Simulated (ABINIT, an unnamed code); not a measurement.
# Quasiparticle gap of In2S3 (R-3c) in ABINIT

Aim: the G0W0 gap of In2S3 (R-3c) on PBEsol, step by step.

Method: PBEsol and many-body steps on it, plane waves, in ABINIT 10.8.3.

**1. Set-up**

It takes space group R-3c (No. 167, trigonal). Conventional cell: a = 6.561 Å, b = 6.561 Å, c = 17.570 Å, α = 90.00°, β = 90.00°, γ = 120.00°. In has 6 S at 2.51 to 2.75 Å nearest. Nearest to S lie 4 In at 2.51 to 2.75 Å. Farther neighbours and most contacts between anions are not listed.

The cell and positions come from the Crystallography Open Database and are kept as given unless a step says otherwise.

**2. Ground state**

This step: ABINIT 10.8.3; DFT, PBEsol, plane waves, norm-conserving pseudopotentials.

The ground-state density comes first.

The input, run.abi:

```
acell 3*1.0 Angstrom
rprim 
  3.280500000020 1.893997558088 5.856666666700
  -3.280500000020 1.893997558088 5.856666666700
  0.000000000000 -3.787995116177 5.856666666700
ntypat 2
znucl 49 16
natom 10
typat 1 1 1 1 2 2 2 2 2 2
xred 
  0.355000000000 0.355000000000 0.355000000000
  0.145000000000 0.145000000000 0.145000000000
  0.645000000000 0.645000000000 0.645000000000
  0.855000000000 0.855000000000 0.855000000000
  0.560000000000 0.940000000000 0.250000000000
  0.250000000000 0.560000000000 0.940000000000
  0.940000000000 0.250000000000 0.560000000000
  0.440000000000 0.060000000000 0.750000000000
  0.750000000000 0.440000000000 0.060000000000
  0.060000000000 0.750000000000 0.440000000000
pp_dirpath "pseudos"
pseudos "In.upf, S.upf"
ecut 31
ngkpt 4 4 4
nshiftk 1
shiftk 0 0 0
kptopt 1
chksymbreak 0
nband 53
occopt 1
tolvrs 1e-10
nstep 60
prtwf 0
optforces 0
optstress 0
indata_prefix "in"
outdata_prefix "out"
tmpdata_prefix "tmp"
```

Command:

```console
$ OMP_NUM_THREADS=1 mpirun -n 4 abinit run.abi > log
```

Numbers of over 12 decimals in the logs are rounded to 6 here.

What it wrote:

```text
.Version 10.8.3 of ABINIT. v10.8.2 released Aug 2026.

 Symmetries : space group R-3 c (#167); Bravais hR (rhombohedral)
================================================================================
 Values of the parameters that define the memory need of the present run
     intxc =       0    ionmov =       0      iscf =       7    lmnmax =       6
     lnmax =       6     mgfft =      72  mpssoang =       3    mqgrid =    3001
     natom =      10  nloc_mem =       1    nspden =       1   nspinor =       1
    nsppol =       1      nsym =      12    n1xccc =    2501    ntypat =       2
    occopt =       1   xclevel =       2
-    mband =          53        mffmem =           1         mkmem =           4
       mpw =       12172          nfft =      373248          nkpt =          13
================================================================================
  Rough estimation (10% accuracy) of disk space for files :
================================================================================

--------------------------------------------------------------------------------
------------- Echo of variables that govern the present computation ------------
--------------------------------------------------------------------------------
 -outvars: echo values of preprocessed input variables --------
            acell      1.8897261259E+00  1.8897261259E+00  1.8897261259E+00 Bohr

      chksymbreak           0
             ecut      3.10000000E+01 Hartree
-          fftalg         312

              ixc     -116133
              kpt      0.00000000E+00  0.00000000E+00  0.00000000E+00
                       2.50000000E-01  0.00000000E+00  0.00000000E+00
                       5.00000000E-01  0.00000000E+00  0.00000000E+00
                       2.50000000E-01  2.50000000E-01  0.00000000E+00
                       5.00000000E-01  2.50000000E-01  0.00000000E+00
                      -2.50000000E-01  2.50000000E-01  0.00000000E+00
                       5.00000000E-01  5.00000000E-01  0.00000000E+00
                       2.50000000E-01  2.50000000E-01  2.50000000E-01
                       5.00000000E-01  2.50000000E-01  2.50000000E-01
                      -2.50000000E-01  2.50000000E-01  2.50000000E-01
                       5.00000000E-01  5.00000000E-01  2.50000000E-01
[...]
kptrlatt        4    0    0      0    4    0      0    0    4
          kptrlen      4.95939724E+01
P           mkmem           4
            natom          10
            nband          53
            ngfft          72      72      72
             nkpt          13
            nstep          60
             nsym          12
           ntypat           2
              occ      2.000000  2.000000  2.000000  2.000000  2.000000  2.000000
                       2.000000  2.000000  2.000000  2.000000  2.000000  2.000000
                       2.000000  2.000000  2.000000  2.000000  2.000000  2.000000
                       2.000000  2.000000  2.000000  2.000000  2.000000  2.000000
                       2.000000  2.000000  2.000000  2.000000  2.000000  2.000000
                       2.000000  2.000000  2.000000  2.000000  2.000000  2.000000
                       2.000000  2.000000  2.000000  2.000000  2.000000  2.000000
                       2.000000  2.000000  0.000000  0.000000  0.000000  0.000000
                       0.000000  0.000000  0.000000  0.000000  0.000000
        optforces           0
        optstress           0
            prtwf           0
            rprim      3.2805000000E+00  1.8939975581E+00  5.8566666667E+00
[...]
spgroup         167

           tolvrs      1.00000000E-10

             xred      3.5500000000E-01  3.5500000000E-01  3.5500000000E-01
[...]
znucl       49.00000   16.00000

================================================================================

 chkinp: Checking input parameters for consistency.

================================================================================
== DATASET  1 ==================================================================
-   mpi_nproc: 4, omp_nthreads: 1 (-1 if OMP is not activated)

--- !DatasetInfo
iteration_state: {dtset: 1, }
dimensions: {natom: 10, nkpt: 13, mband: 53, nsppol: 1, nspinor: 1, nspden: 1, mpw: 12172, }
cutoff_energies: {ecut:  31.0, pawecutdg:  -1.0, }
electrons: {nelect:   8.80000000E+01, charge:   0.00000000E+00, occopt:   1.00000000E+00, tsmear:   1.00000000E-02, }

 Real(R)+Recip(G) space primitive vectors, cartesian coordinates (Bohr,Bohr^-1):
 R(1)=  6.1992466  3.5791367 11.0674960  G(1)=  0.0806550  0.0465662  0.0301182
 R(2)= -6.1992466  3.5791367 11.0674960  G(2)= -0.0806550  0.0465662  0.0301182
 R(3)=  0.0000000 -7.1582733 11.0674960  G(3)=  0.0000000 -0.0931323  0.0301182
 Unit cell volume ucvol=  1.4733903E+03 bohr^3
 Angles (23,13,12)=  5.61112126E+01  5.61112126E+01  5.61112126E+01 degrees

 getcut: wavevector=  0.0000  0.0000  0.0000  ngfft=  72  72  72
         ecut(hartree)=     31.000   => boxcut(ratio)=   2.17947

--- Pseudopotential description ------------------------------------------------
- In Generated using ONCVPSP code by D. R. Hamann
- 49.00000  13.00000  180301                  znucl, zion, pspdat
12 -116133 2 -1 1940                          pspcod,pspxc,lmax,lloc,mmax
     nproj     2     2     2
[...]
nproj     2     2     2
  pspatm : epsatm=    8.71840686
         --- l  ekb(1:nproj) -->
[...]
pspatm: atomic psp has been read  and splines computed

   1.34666244E+04                                ecore*ucvol(ha*bohr**3)
--------------------------------------------------------------------------------

_setup2: Arith. and geom. avg. npw (full set) are   12143.953   12143.931

================================================================================

--- !BeginCycle
iteration_state: {dtset: 1, }
solver: {iscf: 7, nstep: 60, nline: 4, wfoptalg: 0, }
tolerances: {tolvrs: 1.00E-10, }

     iter   Etot(hartree)      deltaE(h)  residm     vres2
 ETOT  1  -326.67367441060    -3.267E+02 5.483E-01 4.420E+03
 ETOT  2  -331.01337887806    -4.340E+00 4.668E-02 3.694E+03
 ETOT  3  -331.45039923801    -4.370E-01 5.833E-03 3.288E+02
 ETOT  4  -331.48892511094    -3.853E-02 2.358E-03 2.463E+01
 ETOT  5  -331.49140462029    -2.480E-03 1.498E-03 2.847E+00
 ETOT  6  -331.49177113250    -3.665E-04 2.061E-03 3.683E-02
 ETOT  7  -331.49177403457    -2.902E-06 1.618E-03 1.843E-02
 ETOT  8  -331.49177640387    -2.369E-06 1.219E-03 1.154E-04
 ETOT  9  -331.49177639546     8.415E-09 7.635E-04 1.456E-04
 ETOT 10  -331.49177641391    -1.845E-08 4.733E-04 6.541E-07
 ETOT 11  -331.49177641398    -7.071E-11 3.114E-04 7.249E-09
 ETOT 12  -331.49177641399    -8.072E-12 3.956E-04 1.684E-09
 ETOT 13  -331.49177641400    -9.436E-12 2.666E-04 6.167E-11

 At SCF step   13       vres2   =  6.17E-11 < tolvrs=  1.00E-10 =>converged.

--- !ResultsGS
iteration_state: {dtset: 1, }
comment   : Summary of ground state results
lattice_vectors:
- [  6.1992466,   3.5791367,  11.0674960, ]
- [ -6.1992466,   3.5791367,  11.0674960, ]
- [  0.0000000,  -7.1582733,  11.0674960, ]
lattice_lengths: [  13.18068,   13.18068,   13.18068, ]
lattice_angles: [ 56.111,  56.111,  56.111, ] # degrees, (23, 13, 12)
lattice_volume:   1.4733903E+03
convergence: {deltae: -9.436E-12, res2:  6.167E-11, residm:  2.666E-04, diffor:  0.000E+00, }
etotal    :  -3.31491776E+02
entropy   :   0.00000000E+00
fermie    :   1.58505014E-01
cartesian_stress_tensor: null
pressure_GPa: null
xred      :
- [  3.5500E-01,   3.5500E-01,   3.5500E-01, In]
- [  1.4500E-01,   1.4500E-01,   1.4500E-01, In]
- [  6.4500E-01,   6.4500E-01,   6.4500E-01, In]
- [  8.5500E-01,   8.5500E-01,   8.5500E-01, In]
- [  5.6000E-01,   9.4000E-01,   2.5000E-01,  S]
- [  2.5000E-01,   5.6000E-01,   9.4000E-01,  S]
- [  9.4000E-01,   2.5000E-01,   5.6000E-01,  S]
- [  4.4000E-01,   6.0000E-02,   7.5000E-01,  S]
- [  7.5000E-01,   4.4000E-01,   6.0000E-02,  S]
- [  6.0000E-02,   7.5000E-01,   4.4000E-01,  S]
cartesian_forces: null
force_length_stats: {min: null, max: null, mean: null, }

 Integrated electronic density in atomic spheres:
 ------------------------------------------------
 Atom  Sphere_radius  Integrated_density
[...]
================================================================================

 ----iterations are completed or convergence reached----

 Mean square residual over all n,k,spin=   10.135E-07; max=  26.660E-05
 reduced coordinates (array xred) for   10 atoms
[...]
0.250000000000      0.560000000000      0.940000000000
       0.940000000000      0.250000000000      0.560000000000
       0.440000000000      0.060000000000      0.750000000000
       0.750000000000      0.440000000000      0.060000000000
       0.060000000000      0.750000000000      0.440000000000
 rms dE/dt=  0.0000E+00; max dE/dt=  0.0000E+00; dE/dt below (all hartree)
    1       0.000000000000      0.000000000000      0.000000000000
    2       0.000000000000      0.000000000000      0.000000000000
    3       0.000000000000      0.000000000000      0.000000000000
    4       0.000000000000      0.000000000000      0.000000000000
    5       0.000000000000      0.000000000000      0.000000000000
    6       0.000000000000      0.000000000000      0.000000000000
    7       0.000000000000      0.000000000000      0.000000000000
    8       0.000000000000      0.000000000000      0.000000000000
    9       0.000000000000      0.000000000000      0.000000000000
   10       0.000000000000      0.000000000000      0.000000000000

 cartesian coordinates (angstrom) at end:
[...]
6     -1.016955    -2.026577    10.249167
    7      2.263545     0.132580    10.249167
    8      1.246590    -1.893998     7.320833
    9      1.016955     2.026577     7.320833
   10     -2.263545    -0.132580     7.320833
 length scales=  1.889726125908  1.889726125908  1.889726125908 bohr
              =  1.000000000000  1.000000000000  1.000000000000 angstroms
 prteigrs : about to open file out_EIG
 Fermi (or HOMO) energy (hartree) =   0.15851   Average Vxc (hartree)=  -0.37779
 Eigenvalues (hartree) for nkpt=  13  k points:
 kpt#   1, nband= 53, wtk=  0.01563, kpt=  0.0000  0.0000  0.0000 (reduced coord)
  -0.36293   -0.36293   -0.35459   -0.35459   -0.34820   -0.34820   -0.34686   -0.34686
  -0.34625   -0.34530   -0.34260   -0.34260   -0.34225   -0.34225   -0.34209   -0.34203
  -0.34203   -0.34090   -0.34090   -0.34010   -0.32552   -0.26325   -0.25189   -0.25189
  -0.22796   -0.22796   -0.08395   -0.06460   -0.01427   -0.00242   -0.00242    0.02736
   0.04655    0.04655    0.05158    0.11780    0.11780    0.14031    0.14031    0.14631
   0.14631    0.14698    0.15058    0.15058    0.17578    0.24099    0.27361    0.33738
   0.33738    0.35056    0.35308    0.35308    0.35986
 prteigrs : prtvol=0 or 1, do not print more k-points.

--- !EnergyTerms
iteration_state     : {dtset: 1, }
comment             : Components of total free energy in Hartree
kinetic             :  1.91403261291066E+02
hartree             :  7.46216168804994E+01
xc                  : -9.83884272756835E+01
Ewald energy        : -2.17572203552366E+02
psp_core            :  9.13988922370910E+00
local_psp           : -2.40248358731962E+02
non_local_psp       : -5.04475542492613E+01
total_energy        : -3.31491776413998E+02
total_energy_eV     : -9.02035076536768E+03
band_energy         : -1.45681870218623E+01

== END DATASET(S) ==============================================================
================================================================================

 -outvars: echo values of variables after computation  --------
           etotal     -3.3149177641E+02
            nband          53
             nkpt          13
          spgroup         167
 [... the other variables as echoed above ...]

 Calculation completed.
```

Elapsed: 3.7 min, on 4 MPI ranks of Arm Neoverse V1, shared host; peak memory 0.83 GiB; 15 min of CPU time.

Numbers from this step:

* total energy: -9020.3508 eV
* gap: 0.4699 eV
* k of the valence top: 0.25, 0, 0
* k of the conduction bottom: 0, 0, 0
* least direct gap: 0.6857 eV

The gap is indirect, with the least direct gap 0.22 eV higher.

(Continued in part 2 of 3.)

[Paths, hosts, dates, memory and timing lines, banners, echoed tables and standing remarks are left out of the program output.]

[Logs are printed without paths, hosts, clocks, repeated set-up lines and the standing remarks that a program may print on its own settings, such as how far it seeks lower states.]

[Runs of the session that timed out or met a known fault of the program may be left out.]

[Hosts, paths, dates, database ids (printed as entryN), source tags and the programs' standing remarks are cut or masked in the printed files.]

[G0W0 gaps are taken among the corrected bands and points alone; a level outside them can change the order at an edge.]

[Where the unnamed code stands beside ABINIT at settings called matched, ABINIT's density can come from a denser mesh and the files from another edition; pairs whose starting gaps differed by over 0.03 eV were left out, so agreement reads better than it is.]
